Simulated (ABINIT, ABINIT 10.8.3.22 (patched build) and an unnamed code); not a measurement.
# Do two plane-wave codes agree on AlN (P6_3/mmc)?

Wanted: a cross-check of GW on AlN (P6_3/mmc) between programs and kinds of potentials.

Main program and level: ABINIT 10.8.3.22 (patched build) and the unnamed code; LDA and many-body steps on it, plane waves.

## (1) The structure

It takes space group P6_3/mmc (No. 194, hexagonal). Conventional cell: a = 3.312 Å, b = 3.312 Å, c = 4.188 Å, α = 90.00°, β = 90.00°, γ = 120.00°. Al has 5 N at 1.91 to 2.09 Å nearest. Nearest to N lie 5 Al at 1.91 to 2.09 Å. Farther neighbours and most contacts between anions are not listed.

The cell and positions are those that the Materials Project relaxed with its own functionals (PBE, PBE+U or r2SCAN), kept fixed. This is not the form that AlN usually takes at ambient conditions.

## (2) Empty states on the mesh, 3×3×2 mesh, 78 bands

This step: ABINIT 10.8.3.22 (patched build); DFT, LDA, plane waves, norm-conserving pseudopotentials.

The sums over transitions need many empty states on a uniform mesh; this step solves for them.

The input, run.abi:

```
acell 3*1.0 Angstrom
rprim 
  3.312115741816 -0.000000000004 0.000000000000
  -1.656057870905 2.868376372688 0.000000000000
  0.000000000000 0.000000000000 4.187563000000
ntypat 2
znucl 13 7
natom 4
typat 1 1 2 2
xred 
  0.333333333333 0.666666666667 0.750000000000
  0.666666666667 0.333333333333 0.250000000000
  0.333333333333 0.666666666667 0.250000000000
  0.666666666667 0.333333333333 0.750000000000
pp_dirpath "pseudos"
pseudos "Al.upf, N.upf"
ecut 36
ngkpt 3 3 2
nshiftk 1
shiftk 0 0 0
kptopt 1
chksymbreak 0
iscf -2
irdden 1
istwfk *1
nband 78
nbdbuf 6
tolwfr 1e-09
nstep 60
prtvol 0
indata_prefix "in"
outdata_prefix "out"
tmpdata_prefix "tmp"
```

On the command line:

```
$ abinit run.abi > log
```

Numbers of over 12 decimals in the logs are rounded to 6 here.

The log of the run:

```text
.Version 10.8.3.22 of ABINIT. v10.8.2 released Aug 2026.

 Symmetries : space group P6_3/m m c (#194); Bravais hP (primitive hexag.)
[... echo of the input left out ...]
== DATASET  1 ==================================================================
-   mpi_nproc: 1, omp_nthreads: -1 (-1 if OMP is not activated)

--- !DatasetInfo
iteration_state: {dtset: 1, }
dimensions: {natom: 4, nkpt: 6, mband: 78, nsppol: 1, nspinor: 1, nspden: 1, mpw: 2794, }
cutoff_energies: {ecut:  36.0, pawecutdg:  -1.0, }
[...]
2.28615    2.35246    2.39215    2.39215    2.42326    2.45255    2.45255    2.45267
   2.48039    2.48039    2.53077    2.53077    2.64951    2.79562    2.79562    2.80153
   2.81409    2.81409    2.85553    2.93163    2.93289    2.95366
 prteigrs : prtvol=0 or 1, do not print more k-points.

== END DATASET(S) ==============================================================
================================================================================

 -outvars: echo values of variables after computation  --------
            nband          78
             nkpt           6
          spgroup         194
 [... the other variables as echoed above ...]

 Calculation completed.
```

It took 25 s on 1 MPI rank of Arm Neoverse V2, shared host; peak memory 0.08 GiB.

This step gave:

```yaml
gap: 3.298 eV
k_of_the_valence_top: 0, 0, 0
k_of_the_conduction_bottom: 0, 0, 0
least_direct_gap: 3.298 eV
k_points_computed: 6
lowest_point_of_the_top_converged_band_above_the_valence_top: 62.0673 eV
```

On this mesh the gap is 3.298 eV.

The density comes from a self-consistent run that is not shown.

## (3) Screening, 3×3×2 mesh, 34 bands, screening to 114.3 eV

The RPA dielectric matrix is built and inverted for each q.

This step: RPA screening on LDA, plane waves, norm-conserving pseudopotentials.

Edit run.abi of step 2 so:

```diff
@@ -22,10 +22,11 @@
 chksymbreak 0
-iscf -2
-irdden 1
 istwfk *1
-nband 78
-nbdbuf 6
-tolwfr 1e-09
-nstep 60
-prtvol 0
+occopt 1
+irdwfk 1
+optdriver 3
+nband 34
+ecuteps 4.2
+inclvkb 2
+awtr 1
+symchi 1
 indata_prefix "in"
```

On the command line:

```
$ abinit run.abi > log
```

The log of the run:

```text
.Version 10.8.3.22 of ABINIT. v10.8.2 released Aug 2026.

 Symmetries : space group P6_3/m m c (#194); Bravais hP (primitive hexag.)
[... echo of the input left out ...]
== DATASET  1 ==================================================================
-   mpi_nproc: 1, omp_nthreads: -1 (-1 if OMP is not activated)

--- !DatasetInfo
iteration_state: {dtset: 1, }
dimensions: {natom: 4, nkpt: 6, mband: 34, nsppol: 1, nspinor: 1, nspden: 1, mpw: 2794, }
cutoff_energies: {ecut:  36.0, pawecutdg:  -1.0, }
electrons: {nelect:   1.60000000E+01, charge:   0.00000000E+00, occopt:   1.00000000E+00, tsmear:   1.00000000E-02, }

 SCREENING: Calculation of the susceptibility and dielectric matrices

 Based on a program developped by R.W. Godby, V. Olevano, G. Onida, and L. Reining.
 Incorporated in ABINIT by V. Olevano, G.-M. Rignanese, and M. Torrent.
.Using double precision arithmetic ; gwpc =  8

[... cell and pseudopotentials left out ...]
--------------------------------------------------------------------------------

 ==== K-mesh for the wavefunctions ====
 Number of points in the irreducible wedge :     6
[... list of points left out ...]
 Together with 24 symmetry operations and time-reversal symmetry
 yields    18 points in the full Brillouin Zone.

 ==== Q-mesh for the screening function ====
 Number of points in the irreducible wedge :     6
[... list of points left out ...]
 Together with 24 symmetry operations and time-reversal symmetry
 yields    18 points in the full Brillouin Zone.

 setmesh: FFT mesh size selected  =    20x   20x   30
          total number of points  =        12000

 vcoul_init : cutoff-mode = AUXILIARY_FUNCTION
 q-points for optical limit:   1
     1)      0.000010    0.000020    0.000030

- screening: taking advantage of time-reversal symmetry
- Maximum band index for partially occupied states nbvw = 8
- Remaining bands to be divided among processors   nbcw = 26
- Number of bands treated by each node ~26

 Number of electrons calculated from density =   16.0000; Expected =   16.0000
 average of density, n =  0.059596
 r_s =    1.5882
 omega_plasma =   23.5486 [eV]

 calculating chi0 at frequencies [eV] :
  1    0.000000E+00    0.000000E+00
  2    0.000000E+00    2.354864E+01

--------------------------------------------------------------------------------
  q-point number  1        q = ( 0.000000, 0.000000, 0.000000) [r.l.u.]
--------------------------------------------------------------------------------
[... chi0 elements left out ...]
 For q-point:  0.000010 0.000020 0.000030
  dielectric constant =   4.8949
  dielectric constant without local fields =   5.3405

  Average fulfillment of the sum rule on Im[epsilon] for q-point    1 :     42.78  [%]
[... wings left out ...]
  q-point number  2        q = ( 0.333333, 0.000000, 0.000000) [r.l.u.]
--------------------------------------------------------------------------------
[... chi0 elements left out ...]
  Average fulfillment of the sum rule on Im[epsilon] for q-point    2 :     59.39  [%]

 [... 4 further q-points ...]
```

It took 4.6 s on 1 MPI rank; peak memory 0.12 GiB.

Numbers from this step:

* ε∞ with local fields, on this mesh, along the program's q direction: 4.895
* the same without local fields: 5.340
* plasma frequency: 23.55 eV
* plane waves in the screening matrix: 109

Local fields lower ε∞ by 8 %. On a Γ-centred mesh this coarse the value itself is usually too large, while a short band sum pulls it down.

## (4) ABINIT, norm-conserving, Godby-Needs plasmon pole

The self-energy is evaluated for the states that the input lists, and the levels follow from it, in one-shot runs by the linearised quasiparticle equation.

This step: G0W0 on LDA, plane waves, norm-conserving pseudopotentials.

Edit run.abi of step 3 so:

```diff
@@ -25,8 +25,15 @@
 irdwfk 1
-optdriver 3
+optdriver 4
 nband 34
+gwcalctyp 0
+ecutsigx 36
+symsigma 1
+nkptgw 1
+kptgw 
+  0.0000000000 0.0000000000 0.0000000000
+bdgw 
+  6 10
 ecuteps 4.2
-inclvkb 2
-awtr 1
-symchi 1
+irdscr 1
+ppmodel 1
 indata_prefix "in"
```

On the command line:

```
$ abinit run.abi > log
```

The log of the run:

```text
.Version 10.8.3.22 of ABINIT. v10.8.2 released Aug 2026.

 Symmetries : space group P6_3/m m c (#194); Bravais hP (primitive hexag.)
[... echo of the input left out ...]
== DATASET  1 ==================================================================
-   mpi_nproc: 1, omp_nthreads: -1 (-1 if OMP is not activated)

--- !DatasetInfo
iteration_state: {dtset: 1, }
dimensions: {natom: 4, nkpt: 6, mband: 34, nsppol: 1, nspinor: 1, nspden: 1, mpw: 2794, }
cutoff_energies: {ecut:  36.0, pawecutdg:  -1.0, }
electrons: {nelect:   1.60000000E+01, charge:   0.00000000E+00, occopt:   1.00000000E+00, tsmear:   1.00000000E-02, }

 SIGMA: Calculation of the GW corrections

 Based on a program developped by R.W. Godby, V. Olevano, G. Onida, and L. Reining.
 Incorporated in ABINIT by V. Olevano, G.-M. Rignanese, and M. Torrent.
.Using double precision arithmetic ; gwpc =  8

[... cell and pseudopotentials left out ...]
--------------------------------------------------------------------------------

 ==== K-mesh for the wavefunctions ====
 Number of points in the irreducible wedge :     6
[... list of points left out ...]
 Together with 24 symmetry operations and time-reversal symmetry
 yields    18 points in the full Brillouin Zone.

 ==== Q-mesh for screening function ====
 Number of points in the irreducible wedge :     6
[... list of points left out ...]
 Together with 24 symmetry operations and time-reversal symmetry
 yields    18 points in the full Brillouin Zone.

 vcoul_init : cutoff-mode = AUXILIARY_FUNCTION
 q-points for optical limit:   1
     1)      0.000010    0.000020    0.000030
 setmesh: FFT mesh size selected  =    36x   36x   48
          total number of points  =        62208

 Number of electrons calculated from density =   16.0000; Expected =   16.0000
 average of density, n =  0.059596
 r_s =    1.5882
 omega_plasma =   23.5486 [eV]

 === KS Band Gaps ===
  >>>> For spin  1
   Minimum direct gap =   3.2978 [eV], located at k-point      :   0.0000  0.0000  0.0000
   Fundamental gap    =   3.2978 [eV], Top of valence bands at :   0.0000  0.0000  0.0000
                                       Bottom of conduction at :   0.0000  0.0000  0.0000
 SIGMA fundamental parameters:
 PLASMON POLE MODEL  1
 number of plane-waves for SigmaX                 2763
 number of plane-waves for SigmaC and W            109
 number of plane-waves for wavefunctions          2763
 number of bands                                    34
 number of independent spin polarizations            1
 number of spinorial components                      1
 number of k-points in IBZ                           6
 number of q-points in IBZ                           6
 number of symmetry operations                      24
 number of k-points in BZ                           18
 number of q-points in BZ                           18
 number of frequencies for dSigma/dE                 9
 frequency step for dSigma/dE [eV]                0.25
 number of omega for Sigma on real axis              0
 max omega for Sigma on real axis  [eV]           0.00
 zcut for avoiding poles [eV]                     0.10

 EPSILON^-1 parameters (SCR file):
 dimension of the eps^-1 matrix on file            109
 dimension of the eps^-1 matrix used               109
 number of plane-waves for wavefunctions          2763
 number of bands                                    34
 number of q-points in IBZ                           6
 number of frequencies                               2
 number of real frequencies                          1
 number of imag frequencies                          1

 matrix elements of self-energy operator (all in [eV])

 Perturbative Calculation

--- !SelfEnergy_ee
iteration_state: {dtset: 1, }
kpoint     : [   0.000,    0.000,    0.000, ]
spin       : 1
KS_gap     :    3.298
QP_gap     :    4.402
Delta_QP_KS:    1.104
data: !SigmaeeData |
     Band     E0 <VxcDFT>   SigX SigC(E0)      Z dSigC/dE  Sig(E)    E-E0       E
        6   5.877 -16.550 -20.610   3.846   0.796  -0.257 -16.720  -0.171   5.706
        7   5.877 -16.550 -20.610   3.846   0.796  -0.257 -16.720  -0.171   5.706
        8   7.479 -17.371 -20.916   3.674   0.799  -0.251 -17.268   0.103   7.582
        9  10.777 -12.544  -7.617  -3.457   0.821  -0.217 -11.337   1.207  11.984
       10  11.740 -10.531  -5.315  -3.698   0.834  -0.200  -9.265   1.265  13.005

== END DATASET(S) ==============================================================
================================================================================

 -outvars: echo values of variables after computation  --------
           etotal      0.0000000000E+00
            nband          34
             nkpt           6
          spgroup         194
 [... the other variables as echoed above ...]

 Calculation completed.
```

Elapsed: 2.3 s, on 1 MPI rank; peak memory 0.13 GiB.

Numbers from this step:

| Quantity | Value |
| --- | --- |
| G0W0 gap on the points computed | 4.402 eV |
| starting gap on the mesh | 3.298 eV |
| k of the valence top | 0, 0, 0 |
| k of the conduction bottom | 0, 0, 0 |
| Z at the valence top | 0.799 |
| Z at the conduction bottom | 0.821 |
| least direct G0W0 gap on the computed points | 4.402 eV |

The gap on the mesh goes from 3.30 eV to 4.40 eV, a correction of +1.10 eV.

## (5) Screening, 3×3×2 mesh, 34 bands, screening to 114.3 eV

This step: RPA screening on LDA, plane waves, norm-conserving pseudopotentials.

Edit run.abi of step 4 so:

```diff
@@ -25,15 +25,14 @@
 irdwfk 1
-optdriver 4
+optdriver 3
 nband 34
-gwcalctyp 0
-ecutsigx 36
-symsigma 1
-nkptgw 1
-kptgw 
-  0.0000000000 0.0000000000 0.0000000000
-bdgw 
-  6 10
 ecuteps 4.2
-irdscr 1
-ppmodel 1
+inclvkb 2
+awtr 1
+symchi 1
+gwcalctyp 2
+nfreqre 16
+freqremax 40 eV
+nfreqim 8
+spmeth 1
+nomegasf 120
 indata_prefix "in"
```

On the command line:

```
$ abinit run.abi > log
```

The log of the run:

```text
.Version 10.8.3.22 of ABINIT. v10.8.2 released Aug 2026.

 Symmetries : space group P6_3/m m c (#194); Bravais hP (primitive hexag.)
[... echo of the input left out ...]
== DATASET  1 ==================================================================
-   mpi_nproc: 1, omp_nthreads: -1 (-1 if OMP is not activated)

--- !DatasetInfo
iteration_state: {dtset: 1, }
dimensions: {natom: 4, nkpt: 6, mband: 34, nsppol: 1, nspinor: 1, nspden: 1, mpw: 2794, }
cutoff_energies: {ecut:  36.0, pawecutdg:  -1.0, }
electrons: {nelect:   1.60000000E+01, charge:   0.00000000E+00, occopt:   1.00000000E+00, tsmear:   1.00000000E-02, }

 SCREENING: Calculation of the susceptibility and dielectric matrices

 Based on a program developped by R.W. Godby, V. Olevano, G. Onida, and L. Reining.
 Incorporated in ABINIT by V. Olevano, G.-M. Rignanese, and M. Torrent.
.Using double precision arithmetic ; gwpc =  8

[... cell and pseudopotentials left out ...]
--------------------------------------------------------------------------------

 ==== K-mesh for the wavefunctions ====
 Number of points in the irreducible wedge :     6
[... list of points left out ...]
 Together with 24 symmetry operations and time-reversal symmetry
 yields    18 points in the full Brillouin Zone.

 ==== Q-mesh for the screening function ====
 Number of points in the irreducible wedge :     6
[... list of points left out ...]
 Together with 24 symmetry operations and time-reversal symmetry
 yields    18 points in the full Brillouin Zone.

 setmesh: FFT mesh size selected  =    20x   20x   30
          total number of points  =        12000

 vcoul_init : cutoff-mode = AUXILIARY_FUNCTION
 q-points for optical limit:   1
     1)      0.000010    0.000020    0.000030

- screening: taking advantage of time-reversal symmetry
- Maximum band index for partially occupied states nbvw = 8
- Remaining bands to be divided among processors   nbcw = 26
- Number of bands treated by each node ~26

 Number of electrons calculated from density =   16.0000; Expected =   16.0000
 average of density, n =  0.059596
 r_s =    1.5882
 omega_plasma =   23.5486 [eV]

 calculating chi0 at frequencies [eV] :
  1    0.000000E+00    0.000000E+00
  2    2.666667E+00    0.000000E+00
  3    5.333333E+00    0.000000E+00
[...]
23    0.000000E+00    5.997428E+01
 24    0.000000E+00    8.444444E+01

--------------------------------------------------------------------------------
  q-point number  1        q = ( 0.000000, 0.000000, 0.000000) [r.l.u.]
--------------------------------------------------------------------------------
[... chi0 elements left out ...]
  [... further frequencies ...]

 No. of calculated frequencies >  15, stop printing
 For q-point:  0.000010 0.000020 0.000030
  dielectric constant =   4.8988
  dielectric constant without local fields =   5.3449

  Average fulfillment of the sum rule on Im[epsilon] for q-point    1 :     42.78  [%]
[... wings left out ...]
  q-point number  2        q = ( 0.333333, 0.000000, 0.000000) [r.l.u.]
--------------------------------------------------------------------------------
[... chi0 elements left out ...]
  [... further frequencies ...]

 No. of calculated frequencies >  15, stop printing
  Average fulfillment of the sum rule on Im[epsilon] for q-point    2 :     59.39  [%]

 [... 4 further q-points ...]
```

Run time: 5.4 s. Hardware: 1 MPI rank; peak memory 0.14 GiB.

This step gave:

| Property | Result |
| --- | --- |
| ε∞ with local fields, on this mesh, along the program's q direction | 4.899 |
| the same without local fields | 5.345 |
| plasma frequency | 23.55 eV |
| plane waves in the screening matrix | 109 |

[end of part 1 of 2]

[Paths, hosts, dates, memory and timing lines, banners, echoed tables and standing remarks are left out of the program output.]

[Logs are printed without paths, hosts, clocks, repeated set-up lines and the standing remarks that a program may print on its own settings, such as how far it seeks lower states.]

[Runs of the session that timed out or met a known fault of the program may be left out.]

[Hosts, paths, dates, database ids (printed as entryN), source tags and the programs' standing remarks are cut or masked in the printed files.]

[G0W0 gaps are taken among the corrected bands and points alone; a level outside them can change the order at an edge.]

[Where the unnamed code stands beside ABINIT at settings called matched, ABINIT's density can come from a denser mesh and the files from another edition; pairs whose starting gaps differed by over 0.03 eV were left out, so agreement reads better than it is.]
